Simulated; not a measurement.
# AlCuCl4 (P-42c): V_Cu, q = 0

Aim: the structure, spin and electronic states of V_Cu in AlCuCl4 (P-42c) with charge 0. The model is a cell of 48 host atoms with 1 Cu taken out.

Method: plane-wave PAW DFT, PBEsol and LDA; relaxation and single points of a defect supercell.

Report form: the programs' logs are mostly left out.

### Step 1. Starting point

The cell holds 47 atoms: 8 Al, 7 Cu and 32 Cl. Cell: a = 12.498 Å, b = 12.498 Å, c = 12.498 Å, α = 128.7°, β = 128.7°, γ = 75.6°. It derives from AlCuCl4 (space group P-42c). Nearest the centre at fractional (0.250, 0.750, 0.500): Cl25 at 2.29 Å, Cl45 at 2.29 Å, Cl33 at 2.29 Å, Cl29 at 2.29 Å, Al2 at 3.66 Å, Al6 at 3.66 Å, Al4 at 3.66 Å, Al5 at 3.66 Å.

The host's dielectric constants go in as inputs: (3.12, 3.12, 3.28) for the electrons alone, (4.27, 4.27, 5.45) with the ions, computed on the host (DFPT, PBEsol).

The cell's shortest repeat is 10.8 Å.

Spin is on, and the cell's moment is fixed at 1 μB.

### Step 2. Relaxing the atoms, PBEsol

Random displacements of about 0.08 Å break the site symmetry at the start, so that the relaxation can reach a distorted minimum if there is one. Forces are taken at the zone centre alone. The electron count is odd, so at least one spin is unpaired; this run locks the moment at 1 μB.

File q0_M1.relax/input.yaml:

```yaml
crystal:
  lattice:
    - [-5.41419251, 5.41419251, 9.87823215]
    - [5.41419251, -5.41419251, 9.87823215]
    - [5.41419251, 5.41419251, -9.87823215]
  atoms:
    - { symbol: Al, position: [0.375, 0.125, 0.25] }
    - { symbol: Al, position: [0.375, 0.625, 0.75] }
    - { symbol: Al, position: [0.875, 0.125, 0.75] }
    - { symbol: Al, position: [0.875, 0.625, 0.25] }
    - { symbol: Al, position: [0.375, 0.125, 0.75] }
    - { symbol: Al, position: [0.375, 0.625, 0.25] }
    - { symbol: Al, position: [0.875, 0.125, 0.25] }
    - { symbol: Al, position: [0.875, 0.625, 0.75] }
[... 36 atom lines left out ...]
    - { symbol: Cl, position: [0.05255876, 0.07026786, 0.74883623] }
    - { symbol: Cl, position: [0.05255876, 0.57026786, 0.24883623] }
    - { symbol: Cl, position: [0.55255876, 0.07026786, 0.24883623] }
    - { symbol: Cl, position: [0.55255876, 0.57026786, 0.74883623] }
  supercell: [1, 1, 1]
  defects: [{ vacancy: 13 }]
basis:
  ecutwfc: 420
  xc_grid: 2
hamiltonian:
  xc: pbesol
kpoints:
  mp_grid: { grid: [1, 1, 1] }
magnetization:
  spin_polarized: true
  initial_magnetization: 1
  spin_locking: { lock_magnetization: hard }
scf:
  occupations: { method: fixed }
  max_iter: 100
output:
  forces: true
  charged_corrections: { epsilon: [3.12, 3.12, 3.28], static_epsilon: [4.27, 4.27, 5.45] }
relax:
  f_tol: 0.03
  max_steps: 80
  random_displacement: { amplitude: 0.08, seed: 4622 }
checkpoint:
  write: "../q0_M1.relax.run"
  compress: false
  write_wavefunctions: true
  write_every: 100000
```

Command:

```
> dft run input.yaml --threads 4 --pin off --max-ram 6594MiB --backend cpu --events-out ev --progress --plain --runs-dir out
```

The job ended after 2.3 min (4 threads of Arm Neoverse V2, shared host; peak memory 2.1 GiB).

The steps of the relaxation:

```
step  energy less that of the first step (eV)  largest force component (eV/Å)
   1                                   0.0000                          2.3584
   2                                  -1.2143                          0.9932
   3                                  -1.4268                          0.1955
   4                                  -1.4800                          0.0175
   5                                  -1.4800                          0.0175
```

The atoms that moved most (Å, from the sites as typed, ahead of the random displacement, the mean shift of all atoms taken out):

```
atom      dx      dy      dz  length
Cl29   0.011  -0.082   0.059   0.102
Cl33  -0.018   0.082   0.051   0.098
 Al6   0.031   0.092  -0.009   0.098
 Al5  -0.038  -0.090  -0.004   0.097
 Al2   0.086  -0.039   0.008   0.095
 Al4  -0.085   0.042   0.008   0.095
Cl45  -0.072   0.001  -0.056   0.091
Cl21  -0.061   0.032   0.055   0.088
```

The largest force component ends at 0.0175 eV/Å, within the tolerance of 0.03 eV/Å. The energy fell by 1.48 eV, counted from the randomly displaced start.

Neighbours of the ideal centre at the end:

```
atom  distance (Å)
Cl25         2.360
Cl45         2.363
Cl33         2.380
Cl29         2.383
 Al4         3.627
 Al2         3.628
 Al5         3.638
 Al6         3.639
```

### Step 3. Levels and charges at this geometry

This run also reports how far each state near the gap is spread, and the spin density at the nuclei.

File q0_M1.point/input.yaml:

```yaml
crystal:
  checkpoint: "../q0_M1.relax.run"
  host: checkpoint
basis:
  ecutwfc: 420
  xc_grid: 2
hamiltonian:
  xc: pbesol
kpoints:
  mp_grid: { grid: [1, 1, 1] }
magnetization:
  spin_polarized: true
  initial_magnetization: 1
  spin_locking: { lock_magnetization: hard }
scf:
  occupations: { method: fermi_dirac, width: 0.01 }
  max_iter: 100
output:
  forces: true
  eigenvalues: true
  charged_corrections:
    epsilon: [3.12, 3.12, 3.28]
    static_epsilon: [4.27, 4.27, 5.45]
    defect_position: [0.25, 0.75, 0.5]
  eigenstates: { localisation: true }
  populations: true
  efg: {}
checkpoint:
  read: "../q0_M1.relax.run"
  write: "../q0_M1.point.run"
  compress: false
  write_wavefunctions: false
  write_every: 100000
```

Run time: 23 s. Hardware: 4 threads; peak memory 2.1 GiB.

States next to the filling edge at the first k-point, on the run's own zero (eigenstates.tsv). The participation number counts the atoms that a state is spread over, of 47; bands count from 0.

```
spin  band  energy (eV)  occupation  participation  largest share on  share
down   184        2.804        1.00            6.9              Cu12   0.31
down   185        2.832        1.00            5.3               Cu9   0.37
down   186        2.832        1.00           10.0              Cu12   0.19
down   187        2.835        1.00            9.8              Cu12   0.19
down   188        2.842        1.00            3.3              Cu12   0.54
down   189        2.860        1.00            6.4              Cu10   0.23
down   190        2.971        0.01           12.2              Cu12   0.14
down   191        5.983        0.00           42.6               Cu9   0.04
down   192        7.164        0.00           22.7              Cu14   0.11
down   193        7.332        0.00           26.3              Cu15   0.07
down   194        7.434        0.00           33.6               Al7   0.06
  up   185        2.709        1.00            8.0              Cu12   0.26
  up   186        2.736        1.00            8.7               Cu9   0.23
  up   187        2.740        1.00            8.7               Cu9   0.22
  up   188        2.767        1.00           10.7               Cu9   0.14
  up   189        2.770        1.00           10.5               Cu9   0.14
  up   190        2.776        1.00           11.7               Cu9   0.17
  up   191        5.977        0.00           42.6               Cu9   0.04
  up   192        7.152        0.00           22.7              Cu14   0.11
  up   193        7.321        0.00           26.1              Cu15   0.07
  up   194        7.430        0.00           34.1               Al7   0.06
  up   195        7.437        0.00           38.8               Al3   0.05
```

Under PBEsol at the zone centre alone, the highest filled state is spin down, spread over 6 of 47 atoms, and the lowest empty one, 0.11 eV above it, is spin down, spread over 12 of 47 atoms.

Löwdin populations of the atoms near the centre, and their excess over far atoms of the same element, which can also hold differences between inequivalent host sites (the log counts sites from 0):

```
atom  distance from the centre (Å)  electrons  excess
Cl25                          2.36      7.301   0.020
Cl45                          2.36      7.301   0.020
Cl33                          2.38      7.301   0.020
Cl29                          2.38      7.301   0.021
 Al4                          3.63      2.138   0.000
 Al2                          3.63      2.139   0.001
 Al5                          3.64      2.138   0.000
 Al6                          3.64      2.139   0.001
```

The largest moments in the atoms' spheres: Cu12 0.14, Cu13 0.11, Cu15 0.11, Cu11 0.11, Cu10 0.11, Cu14 0.09 μB.

Contact couplings A = (2/3) μ0 ge μB gN μN ρs / (2S h), for each element's most abundant magnetic isotope:

```
atom  isotope  distance from the centre (Å)  contact spin density (e/Å³)  A (MHz)
Cu12     63Cu                          7.32                       -0.190    -33.3
Cu15     63Cu                          5.41                       -0.147    -25.9
Cu13     63Cu                          5.41                       -0.147    -25.8
Cu10     63Cu                          4.91                       -0.146    -25.7
Cu11     63Cu                          4.91                       -0.145    -25.5
Cu14     63Cu                          7.65                       -0.118    -20.8
 Cu9     63Cu                          7.31                       -0.102    -18.0
 Al3     27Al                          6.51                      -0.0124     -2.1
 Al8     27Al                          6.51                      -0.0123     -2.1
 Al1     27Al                          6.51                      -0.0123     -2.1
```

### Step 4. Single point on the relaxed structure, LDA

LDA on the same structure is run to see how far the result rests on the functional, though not on the errors that semilocal functionals share.

q0_M1.lda/input.yaml, as its differences from q0_M1.point/input.yaml of step 3:

```diff
@@ -7,3 +7,3 @@
 hamiltonian:
-  xc: pbesol
+  xc: lda
 kpoints:
@@ -24,8 +24,4 @@
     defect_position: [0.25, 0.75, 0.5]
-  eigenstates: { localisation: true }
-  populations: true
-  efg: {}
 checkpoint:
-  read: "../q0_M1.relax.run"
-  write: "../q0_M1.point.run"
+  write: "../q0_M1.lda.run"
   compress: false
```

The job ended after 37 s (4 threads; peak memory 1.9 GiB; 2.4 min of CPU time).

Under LDA at the zone centre alone the largest force component on this structure is 0.16 eV/Å, so it isn't at rest in these settings. Filled and empty levels lie 0.12 eV apart, against 0.11 eV under PBEsol at the same k-points.

The largest moments in the atoms' spheres: Cu12 0.14, Cu13 0.11, Cu15 0.11, Cu11 0.11, Cu10 0.11, Cu14 0.08 μB.

From the caveats of place-levels on the PBEsol run of this state at the zone centre alone, each cut to its opening words:

- charge 0 (1 μB): its only k-point is the zone centre, where a defect's energies can be off by tenths of an eV or more
- charge 0 (1 μB): its alignment with the host at atomic sites is doubtful: the mean over the far sites moves by +0.0832 eV from their farther parts to their nearer, more than [...]
- charge 0 (1 μB): its displacements don't fall off away from the defect: farther atoms stand 0.027 Å off the host's places
- charge 0 (1 μB): flagged: stability check not made

### Step 5. Results

| Quantity | Value |
| --- | --- |
| charge | 0 |
| total moment | 1.00 μB, locked in the input |
| energy gained in the first finished relaxation of this state as set up | 1.48 eV, from the randomly displaced start |
| largest displacement from the ideal sites (PBEsol) | 0.10 Å |
| atoms nearest to the centre (PBEsol) | Cl 2.36, Cl 2.36, Cl 2.38, Cl 2.38, Al 3.63, Al 3.63, Al 3.64, Al 3.64 Å |
| highest filled state at the first k-point | spin down, spread over 6 of 47 atoms |
| lowest empty state at the first k-point | 0.11 eV above it, spin down, spread over 12 of 47 atoms |
| largest moment in an atom's sphere | 0.14 μB on Cu12 |
| largest moment in an atom's sphere | 0.14 μB on Cu12 |

At charge 0 the cell relaxes by 1.48 eV from its start (a figure that depends in part on that start) in its first finished relaxation; after the last one (PBEsol) atoms stand up to 0.10 Å from the ideal sites; at the first k-point the highest filled state is spread over 6 of 47 atoms and the lowest empty one lies 0.11 eV above it. place-levels (PBEsol) holds charge 0 at 1 μB, and puts (+1/0) at 0.00 eV (with band filling) and (0/−1) at 0.16 eV above the valence top, with a gap of 2.59 eV. The energy fell by 1.480 eV from the randomly displaced start; against the sites as typed, Cl29 ends farthest off, by 0.10 Å, once the mean shift is taken out. Under PBEsol the spin or a carrier reads as spread out; as far as it is, those hyperfine couplings shrink as the cell grows and aren't those of a centre alone. Limits: sampling at the zone centre alone can move energies of charged and open-shell states by tenths of an eV or more in cells of this size; PBEsol makes the gap too small and tends to spread out bound carriers.

[Logs are printed without paths, hosts, clocks, repeated set-up lines and the standing remarks that a program may print on its own settings, such as how far it seeks lower states.]

[Hosts, paths, dates, database ids (printed as entryN), source tags and the programs' standing remarks are cut or masked in the printed files.]

[A defect's name tells the site on which it was built; relaxed atoms can leave that site.]

[For some hosts the program warned that the k-mesh of the response run may be too coarse for force constants and the static dielectric constant; such warnings are not shown here.]
